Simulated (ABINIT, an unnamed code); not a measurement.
# Quasiparticle gap of YOF (P4/nmm) in ABINIT, part 2 of 3

How does a plane-wave GW calculation on YOF (P4/nmm) run from the first input to the gap?

ABINIT 10.8.3; LDA and many-body steps on it, plane waves. Known limits of the many-body steps: not at the basis limit; no spin-orbit coupling; coarse k mesh.

So far. Step 2 (Ground state): The gap is indirect, with the least direct gap 0.22 eV higher.

### Step 3. Bands along the symmetry lines

Level of this step: DFT, LDA, plane waves, norm-conserving pseudopotentials (ABINIT).

Levels along a band path, at the cheap level, show where the edges lie and whether the meshes to come will hold them.

The input, run.abi:

```
acell 3*1.0 Angstrom
rprim 
  3.832268950000 0.000000000000 0.000000000000
  0.000000000000 3.832268950000 0.000000000000
  0.000000000000 0.000000000000 5.446658780000
ntypat 3
znucl 39 8 9
natom 6
typat 1 1 2 2 3 3
xred 
  0.500000000000 0.000000000000 0.711475520000
  0.000000000000 0.500000000000 0.288524480000
  0.000000000000 0.000000000000 0.500000000000
  0.500000000000 0.500000000000 0.500000000000
  0.500000000000 0.500000000000 0.000000000000
  0.000000000000 0.000000000000 0.000000000000
pp_dirpath "pseudos"
pseudos "Y.upf, O.upf, F.upf"
ecut 36
iscf -2
irdden 1
kptopt 0
nkpt 75
kpt 
  0.00000000 0.00000000 0.00000000
  0.00000000 0.06250000 0.00000000
  0.00000000 0.12500000 0.00000000
  0.00000000 0.18750000 0.00000000
  0.00000000 0.25000000 0.00000000
  0.00000000 0.31250000 0.00000000
  0.00000000 0.37500000 0.00000000
  0.00000000 0.43750000 0.00000000
  0.00000000 0.50000000 0.00000000
  0.06250000 0.50000000 0.00000000
  0.12500000 0.50000000 0.00000000
  0.18750000 0.50000000 0.00000000
  0.25000000 0.50000000 0.00000000
  0.31250000 0.50000000 0.00000000
  0.37500000 0.50000000 0.00000000
  0.43750000 0.50000000 0.00000000
  0.50000000 0.50000000 0.00000000
  0.43750000 0.43750000 0.00000000
  0.37500000 0.37500000 0.00000000
  0.31250000 0.31250000 0.00000000
  0.25000000 0.25000000 0.00000000
  0.18750000 0.18750000 0.00000000
  0.12500000 0.12500000 0.00000000
  0.06250000 0.06250000 0.00000000
  0.00000000 0.00000000 0.00000000
  0.00000000 0.00000000 0.06250000
  0.00000000 0.00000000 0.12500000
  0.00000000 0.00000000 0.18750000
  0.00000000 0.00000000 0.25000000
  0.00000000 0.00000000 0.31250000
  0.00000000 0.00000000 0.37500000
  0.00000000 0.00000000 0.43750000
  0.00000000 0.00000000 0.50000000
  0.00000000 0.06250000 0.50000000
  0.00000000 0.12500000 0.50000000
  0.00000000 0.18750000 0.50000000
  0.00000000 0.25000000 0.50000000
  0.00000000 0.31250000 0.50000000
  0.00000000 0.37500000 0.50000000
  0.00000000 0.43750000 0.50000000
  0.00000000 0.50000000 0.50000000
  0.06250000 0.50000000 0.50000000
  0.12500000 0.50000000 0.50000000
  0.18750000 0.50000000 0.50000000
  0.25000000 0.50000000 0.50000000
  0.31250000 0.50000000 0.50000000
  0.37500000 0.50000000 0.50000000
  0.43750000 0.50000000 0.50000000
  0.50000000 0.50000000 0.50000000
  0.43750000 0.43750000 0.50000000
  0.37500000 0.37500000 0.50000000
  0.31250000 0.31250000 0.50000000
  0.25000000 0.25000000 0.50000000
  0.18750000 0.18750000 0.50000000
  0.12500000 0.12500000 0.50000000
  0.06250000 0.06250000 0.50000000
  0.00000000 0.00000000 0.50000000
  0.00000000 0.50000000 0.00000000
  0.00000000 0.50000000 0.06250000
  0.00000000 0.50000000 0.12500000
  0.00000000 0.50000000 0.18750000
  0.00000000 0.50000000 0.25000000
  0.00000000 0.50000000 0.31250000
  0.00000000 0.50000000 0.37500000
  0.00000000 0.50000000 0.43750000
  0.00000000 0.50000000 0.50000000
  0.50000000 0.50000000 0.00000000
  0.50000000 0.50000000 0.06250000
  0.50000000 0.50000000 0.12500000
  0.50000000 0.50000000 0.18750000
  0.50000000 0.50000000 0.25000000
  0.50000000 0.50000000 0.31250000
  0.50000000 0.50000000 0.37500000
  0.50000000 0.50000000 0.43750000
  0.50000000 0.50000000 0.50000000
istwfk *1
nband 31
nbdbuf 2
tolwfr 1e-08
nstep 40
prtwf 0
prtvol 0
indata_prefix "in"
outdata_prefix "out"
tmpdata_prefix "tmp"
```

Started as:

```bash
$ OMP_NUM_THREADS=1 mpirun -n 4 abinit run.abi > log
```

Numbers of over 12 decimals in the logs are rounded to 6 here.

The log of the run:

```text
.Version 10.8.3 of ABINIT. v10.8.2 released Aug 2026.

 Symmetries : space group P4/n m m (#129); Bravais tP (primitive tetrag.)
[... echo of the input left out ...]
== DATASET  1 ==================================================================
-   mpi_nproc: 4, omp_nthreads: 1 (-1 if OMP is not activated)

--- !DatasetInfo
iteration_state: {dtset: 1, }
dimensions: {natom: 6, nkpt: 75, mband: 31, nsppol: 1, nspinor: 1, nspden: 1, mpw: 5612, }
cutoff_energies: {ecut:  36.0, pawecutdg:  -1.0, }
electrons: {nelect:   4.80000000E+01, charge:   0.00000000E+00, occopt:   1.00000000E+00, tsmear:   1.00000000E-02, }

 Real(R)+Recip(G) space primitive vectors, cartesian coordinates (Bohr,Bohr^-1):
 R(1)=  7.2419388  0.0000000  0.0000000  G(1)=  0.1380846  0.0000000  0.0000000
 R(2)=  0.0000000  7.2419388  0.0000000  G(2)=  0.0000000  0.1380846  0.0000000
 R(3)=  0.0000000  0.0000000 10.2926934  G(3)=  0.0000000  0.0000000  0.0971563
 Unit cell volume ucvol=  5.3980727E+02 bohr^3
 Angles (23,13,12)=  9.00000000E+01  9.00000000E+01  9.00000000E+01 degrees

 getcut: wavevector=  0.0000  0.0000  0.0000  ngfft=  40  40  60
         ecut(hartree)=     36.000   => boxcut(ratio)=   2.04498

--- Pseudopotential description ------------------------------------------------
- Y Generated using ONCVPSP code by D. R. Hamann
- 39.00000  11.00000  180309                  znucl, zion, pspdat
12 -1012 2 -1 1724                            pspcod,pspxc,lmax,lloc,mmax
     nproj     2     2     2
  pspatm : epsatm=   18.49213021
         --- l  ekb(1:nproj) -->
             0   10.120424    0.869710
             1    5.584292    0.424948
             2    1.196176    0.310479
 pspatm: atomic psp has been read  and splines computed

- O Generated using ONCVPSP code by D. R. Hamann
-  8.00000   6.00000  201201                  znucl, zion, pspdat
12 -1012 2 -1 926                             pspcod,pspxc,lmax,lloc,mmax
     nproj     2     2     1
  pspatm : epsatm=    6.27558587
         --- l  ekb(1:nproj) -->
[...]
2   -1.033686
 pspatm: atomic psp has been read  and splines computed

- F Generated using ONCVPSP code by D. R. Hamann
-  9.00000   7.00000  201202                  znucl, zion, pspdat
12 -1012 2 -1 824                             pspcod,pspxc,lmax,lloc,mmax
     nproj     2     2     1
  pspatm : epsatm=    4.94580260
         --- l  ekb(1:nproj) -->
[...]
2   -2.364936
 pspatm: atomic psp has been read  and splines computed

--------------------------------------------------------------------------------

================================================================================
 prteigrs : about to open file out_EIG
 Non-SCF case, kpt    1 (  0.00000  0.00000  0.00000), residuals and eigenvalues=
  3.72E-09  7.97E-09  5.21E-09  5.54E-09  4.29E-09  2.23E-09  9.83E-09  5.64E-09
[...]
8.4016E-02  8.4016E-02  1.5796E-01  1.5796E-01  1.7382E-01  1.7382E-01
  3.8693E-01  3.8693E-01  4.3375E-01  4.3375E-01  4.4005E-01  4.4005E-01
  4.7526E-01

--- !ResultsGS
iteration_state: {dtset: 1, }
comment   : Summary of ground state results
lattice_vectors:
- [  7.2419388,   0.0000000,   0.0000000, ]
- [  0.0000000,   7.2419388,   0.0000000, ]
- [  0.0000000,   0.0000000,  10.2926934, ]
lattice_lengths: [   7.24194,    7.24194,   10.29269, ]
lattice_angles: [ 90.000,  90.000,  90.000, ] # degrees, (23, 13, 12)
lattice_volume:   5.3980727E+02
convergence: {deltae:  0.000E+00, res2:  0.000E+00, residm:  9.993E-09, diffor:  0.000E+00, }
etotal    :  -1.64432052E+02
entropy   :   0.00000000E+00
fermie    :   1.85536880E-01
cartesian_stress_tensor: null
pressure_GPa: null
xred      :
- [  5.0000E-01,   0.0000E+00,   7.1148E-01,  Y]
- [  0.0000E+00,   5.0000E-01,   2.8852E-01,  Y]
- [  0.0000E+00,   0.0000E+00,   5.0000E-01,  O]
- [  5.0000E-01,   5.0000E-01,   5.0000E-01,  O]
- [  5.0000E-01,   5.0000E-01,   0.0000E+00,  F]
- [  0.0000E+00,   0.0000E+00,   0.0000E+00,  F]
cartesian_forces: null
force_length_stats: {min: null, max: null, mean: null, }

 Integrated electronic density in atomic spheres:
 ------------------------------------------------
 Atom  Sphere_radius  Integrated_density
[...]
================================================================================

 ----iterations are completed or convergence reached----

 Mean square residual over all n,k,spin=   52.518E-10; max=  99.933E-10
 reduced coordinates (array xred) for    6 atoms
[...]
0.500000000000      0.500000000000      0.000000000000
       0.000000000000      0.000000000000      0.000000000000

 cartesian coordinates (angstrom) at end:
    1      1.916134     0.000000     3.875164
    2      0.000000     1.916134     1.571494
    3      0.000000     0.000000     2.723329
    4      1.916134     1.916134     2.723329
    5      1.916134     1.916134     0.000000
    6      0.000000     0.000000     0.000000
 length scales=  1.889726125908  1.889726125908  1.889726125908 bohr
              =  1.000000000000  1.000000000000  1.000000000000 angstroms
 prteigrs : about to open file out_EIG
 Eigenvalues (hartree) for nkpt=  75  k points:
 kpt#   1, nband= 31, wtk=  1.00000, kpt=  0.0000  0.0000  0.0000 (reduced coord)
[...]
kpt#   2, nband= 31, wtk=  1.00000, kpt=  0.0000  0.0625  0.0000 (reduced coord)
[...]
kpt#   3, nband= 31, wtk=  1.00000, kpt=  0.0000  0.1250  0.0000 (reduced coord)
[...]
kpt#  74, nband= 31, wtk=  1.00000, kpt=  0.5000  0.5000  0.4375 (reduced coord)
[...]
0.38618    0.38618    0.43360    0.43360    0.44092    0.44092    0.47586
 kpt#  75, nband= 31, wtk=  1.00000, kpt=  0.5000  0.5000  0.5000 (reduced coord)
[...]
-0.52306   -0.52306   -0.33575   -0.33575    0.00123    0.00123    0.04351    0.04351
   0.07843    0.07843    0.08402    0.08402    0.15796    0.15796    0.17382    0.17382
   0.38693    0.38693    0.43375    0.43375    0.44005    0.44005    0.47526

== END DATASET(S) ==============================================================
================================================================================

 -outvars: echo values of variables after computation  --------
            nband          31
             nkpt          75
          spgroup         129
 [... the other variables as echoed above ...]

 Calculation completed.
```

Numbers from this step:

```yaml
gap: 4.823 eV
k_of_the_valence_top: 0.25, 0.25, 0.5
k_of_the_conduction_bottom: 0, 0, 0
least_direct_gap: 5.073 eV
```

The gap is 4.823 eV, −0.033 eV from the run before at this level.

Electronic bands along the path, in eV, zero at the top of the highest filled band:

```
    point  band 21  band 22  band 23  band 24  band 25  band 26  band 27  band 28
        Γ    -1.55    -0.99    -0.25    -0.25     4.82     5.53     5.64     6.08
  halfway    -1.25    -1.09    -0.86    -0.46     5.52     5.65     6.05     6.38
        X    -1.70    -1.70    -0.70    -0.70     5.42     5.42     6.56     6.56
  halfway    -1.04    -1.04    -0.47    -0.47     5.33     5.33     6.97     6.97
        M    -0.60    -0.60    -0.32    -0.32     5.03     5.03     6.63     6.63
  halfway    -1.61    -1.10    -0.98    -0.04     5.47     5.72     6.50     6.66
        Γ    -1.55    -0.99    -0.25    -0.25     4.82     5.53     5.64     6.08
  halfway    -2.07    -1.45    -0.19    -0.19     5.23     5.60     5.76     6.42
        Z    -2.22    -2.01    -0.13    -0.13     5.54     5.91     6.04     6.90
  halfway    -2.09    -1.89    -0.70    -0.37     5.92     6.22     6.29     6.58
        R    -1.58    -1.58    -1.02    -1.02     6.27     6.27     6.44     6.44
  halfway    -1.33    -1.33    -0.51    -0.51     5.52     5.52     6.71     6.71
        A    -0.78    -0.78    -0.35    -0.35     5.45     5.45     6.72     6.72
  halfway    -1.66    -1.62    -1.44     0.00     5.39     6.04     6.24     6.79
        Z    -2.22    -2.01    -0.13    -0.13     5.54     5.91     6.04     6.90
jump to X    -1.70    -1.70    -0.70    -0.70     5.42     5.42     6.56     6.56
  halfway    -1.68    -1.68    -0.86    -0.86     5.74     5.74     6.50     6.50
        R    -1.58    -1.58    -1.02    -1.02     6.27     6.27     6.44     6.44
jump to M    -0.60    -0.60    -0.32    -0.32     5.03     5.03     6.63     6.63
  halfway    -0.69    -0.69    -0.34    -0.34     5.21     5.21     6.67     6.67
        A    -0.78    -0.78    -0.35    -0.35     5.45     5.45     6.72     6.72
```

### Step 4. Empty states on the mesh, 4×4×2 mesh, 288 bands

The sums over transitions need many empty states on a uniform mesh; this step solves for them.

The input, run.abi:

```
acell 3*1.0 Angstrom
rprim 
  3.832268950000 0.000000000000 0.000000000000
  0.000000000000 3.832268950000 0.000000000000
  0.000000000000 0.000000000000 5.446658780000
ntypat 3
znucl 39 8 9
natom 6
typat 1 1 2 2 3 3
xred 
  0.500000000000 0.000000000000 0.711475520000
  0.000000000000 0.500000000000 0.288524480000
  0.000000000000 0.000000000000 0.500000000000
  0.500000000000 0.500000000000 0.500000000000
  0.500000000000 0.500000000000 0.000000000000
  0.000000000000 0.000000000000 0.000000000000
pp_dirpath "pseudos"
pseudos "Y.upf, O.upf, F.upf"
ecut 36
ngkpt 4 4 2
nshiftk 1
shiftk 0 0 0
kptopt 1
chksymbreak 0
iscf -2
irdden 1
istwfk *1
nband 288
nbdbuf 26
tolwfr 1e-09
nstep 60
prtvol 0
indata_prefix "in"
outdata_prefix "out"
tmpdata_prefix "tmp"
```

The log of the run:

```text
.Version 10.8.3 of ABINIT. v10.8.2 released Aug 2026.

 Symmetries : space group P4/n m m (#129); Bravais tP (primitive tetrag.)
[... echo of the input left out ...]
== DATASET  1 ==================================================================
-   mpi_nproc: 4, omp_nthreads: 1 (-1 if OMP is not activated)

--- !DatasetInfo
iteration_state: {dtset: 1, }
dimensions: {natom: 6, nkpt: 12, mband: 288, nsppol: 1, nspinor: 1, nspden: 1, mpw: 5612, }
cutoff_energies: {ecut:  36.0, pawecutdg:  -1.0, }
electrons: {nelect:   4.80000000E+01, charge:   0.00000000E+00, occopt:   1.00000000E+00, tsmear:   1.00000000E-02, }

 Real(R)+Recip(G) space primitive vectors, cartesian coordinates (Bohr,Bohr^-1):
 R(1)=  7.2419388  0.0000000  0.0000000  G(1)=  0.1380846  0.0000000  0.0000000
 R(2)=  0.0000000  7.2419388  0.0000000  G(2)=  0.0000000  0.1380846  0.0000000
 R(3)=  0.0000000  0.0000000 10.2926934  G(3)=  0.0000000  0.0000000  0.0971563
 Unit cell volume ucvol=  5.3980727E+02 bohr^3
 Angles (23,13,12)=  9.00000000E+01  9.00000000E+01  9.00000000E+01 degrees

 getcut: wavevector=  0.0000  0.0000  0.0000  ngfft=  40  40  60
         ecut(hartree)=     36.000   => boxcut(ratio)=   2.04498

--- Pseudopotential description ------------------------------------------------
- Y Generated using ONCVPSP code by D. R. Hamann
- 39.00000  11.00000  180309                  znucl, zion, pspdat
12 -1012 2 -1 1724                            pspcod,pspxc,lmax,lloc,mmax
     nproj     2     2     2
  pspatm : epsatm=   18.49213021
         --- l  ekb(1:nproj) -->
             0   10.120424    0.869710
             1    5.584292    0.424948
             2    1.196176    0.310479
 pspatm: atomic psp has been read  and splines computed

- O Generated using ONCVPSP code by D. R. Hamann
-  8.00000   6.00000  201201                  znucl, zion, pspdat
12 -1012 2 -1 926                             pspcod,pspxc,lmax,lloc,mmax
     nproj     2     2     1
  pspatm : epsatm=    6.27558587
         --- l  ekb(1:nproj) -->
[...]
2   -1.033686
 pspatm: atomic psp has been read  and splines computed

- F Generated using ONCVPSP code by D. R. Hamann
-  9.00000   7.00000  201202                  znucl, zion, pspdat
12 -1012 2 -1 824                             pspcod,pspxc,lmax,lloc,mmax
     nproj     2     2     1
  pspatm : epsatm=    4.94580260
         --- l  ekb(1:nproj) -->
[...]
2   -2.364936
 pspatm: atomic psp has been read  and splines computed

--------------------------------------------------------------------------------

================================================================================
 prteigrs : about to open file out_EIG
 Non-SCF case, kpt    1 (  0.00000  0.00000  0.00000), residuals and eigenvalues=
  1.60E-10  1.30E-10  6.05E-11  5.97E-11  1.13E-10  1.22E-10  1.37E-10  2.20E-10
  1.12E-10  2.03E-10  6.13E-11  8.82E-11  2.30E-10  2.26E-10  3.77E-10  2.70E-10
  1.62E-10  5.19E-10  1.48E-10  2.09E-10  2.20E-10  2.64E-10  1.55E-10  3.56E-10
[...]
-1.2731E+00 -1.2699E+00 -6.4094E-01 -6.0299E-01 -5.5012E-01 -5.4310E-01
 -5.4310E-01 -5.3561E-01 -5.3384E-01 -5.3384E-01 -3.6601E-01 -3.5683E-01
  3.7231E-04  9.4944E-03  9.4944E-03  2.0351E-02  7.7363E-02  7.7363E-02
[...]
4.4349E+00  4.4356E+00  4.4774E+00  4.4844E+00  4.5019E+00  4.5057E+00
  4.5174E+00  4.5245E+00  4.5268E+00  4.5384E+00  4.5483E+00  4.5527E+00
 prteigrs : prtvol=0 or 1, do not print more k-points.

--- !ResultsGS
iteration_state: {dtset: 1, }
comment   : Summary of ground state results
lattice_vectors:
- [  7.2419388,   0.0000000,   0.0000000, ]
- [  0.0000000,   7.2419388,   0.0000000, ]
- [  0.0000000,   0.0000000,  10.2926934, ]
lattice_lengths: [   7.24194,    7.24194,   10.29269, ]
lattice_angles: [ 90.000,  90.000,  90.000, ] # degrees, (23, 13, 12)
lattice_volume:   5.3980727E+02
convergence: {deltae:  0.000E+00, res2:  0.000E+00, residm:  9.997E-10, diffor:  0.000E+00, }
etotal    :  -1.64432052E+02
entropy   :   0.00000000E+00
fermie    :   1.85536880E-01
cartesian_stress_tensor: null
pressure_GPa: null
xred      :
- [  5.0000E-01,   0.0000E+00,   7.1148E-01,  Y]
- [  0.0000E+00,   5.0000E-01,   2.8852E-01,  Y]
- [  0.0000E+00,   0.0000E+00,   5.0000E-01,  O]
- [  5.0000E-01,   5.0000E-01,   5.0000E-01,  O]
- [  5.0000E-01,   5.0000E-01,   0.0000E+00,  F]
- [  0.0000E+00,   0.0000E+00,   0.0000E+00,  F]
cartesian_forces: null
force_length_stats: {min: null, max: null, mean: null, }

 Integrated electronic density in atomic spheres:
 ------------------------------------------------
 Atom  Sphere_radius  Integrated_density
[...]
================================================================================

 ----iterations are completed or convergence reached----

 Mean square residual over all n,k,spin=   31.714E-11; max=  99.972E-11
 reduced coordinates (array xred) for    6 atoms
[...]
0.500000000000      0.500000000000      0.000000000000
       0.000000000000      0.000000000000      0.000000000000

 cartesian coordinates (angstrom) at end:
    1      1.916134     0.000000     3.875164
    2      0.000000     1.916134     1.571494
    3      0.000000     0.000000     2.723329
    4      1.916134     1.916134     2.723329
    5      1.916134     1.916134     0.000000
    6      0.000000     0.000000     0.000000
 length scales=  1.889726125908  1.889726125908  1.889726125908 bohr
              =  1.000000000000  1.000000000000  1.000000000000 angstroms
 prteigrs : about to open file out_EIG
 Eigenvalues (hartree) for nkpt=  12  k points:
 kpt#   1, nband=288, wtk=  0.03125, kpt=  0.0000  0.0000  0.0000 (reduced coord)
[...]
4.40294    4.40629    4.40629    4.43490    4.43490    4.43561    4.47740    4.48444
   4.50186    4.50570    4.51744    4.52447    4.52678    4.53836    4.54826    4.55267
 prteigrs : prtvol=0 or 1, do not print more k-points.

== END DATASET(S) ==============================================================
================================================================================

 -outvars: echo values of variables after computation  --------
            nband         288
             nkpt          12
          spgroup         129
 [... the other variables as echoed above ...]

 Calculation completed.
```

Numbers from this step:

```yaml
gap: 4.823 eV
k_of_the_valence_top: 0.25, 0.25, 0.5
k_of_the_conduction_bottom: 0, 0, 0
least_direct_gap: 5.073 eV
k_points_computed: 12
lowest_point_of_the_top_converged_band_above_the_valence_top: 108.1832 eV
```

On this mesh the gap is 4.823 eV.

(Part 2 of 3 ends here.)

[Paths, hosts, dates, memory and timing lines, banners, echoed tables and standing remarks are left out of the program output.]

[Logs are printed without paths, hosts, clocks, repeated set-up lines and the standing remarks that a program may print on its own settings, such as how far it seeks lower states.]

[Runs of the session that timed out or met a known fault of the program may be left out.]

[Hosts, paths, dates, database ids (printed as entryN), source tags and the programs' standing remarks are cut or masked in the printed files.]

[G0W0 gaps are taken among the corrected bands and points alone; a level outside them can change the order at an edge.]

[Where the unnamed code stands beside ABINIT at settings called matched, ABINIT's density can come from a denser mesh and the files from another edition; pairs whose starting gaps differed by over 0.03 eV were left out, so agreement reads better than it is.]
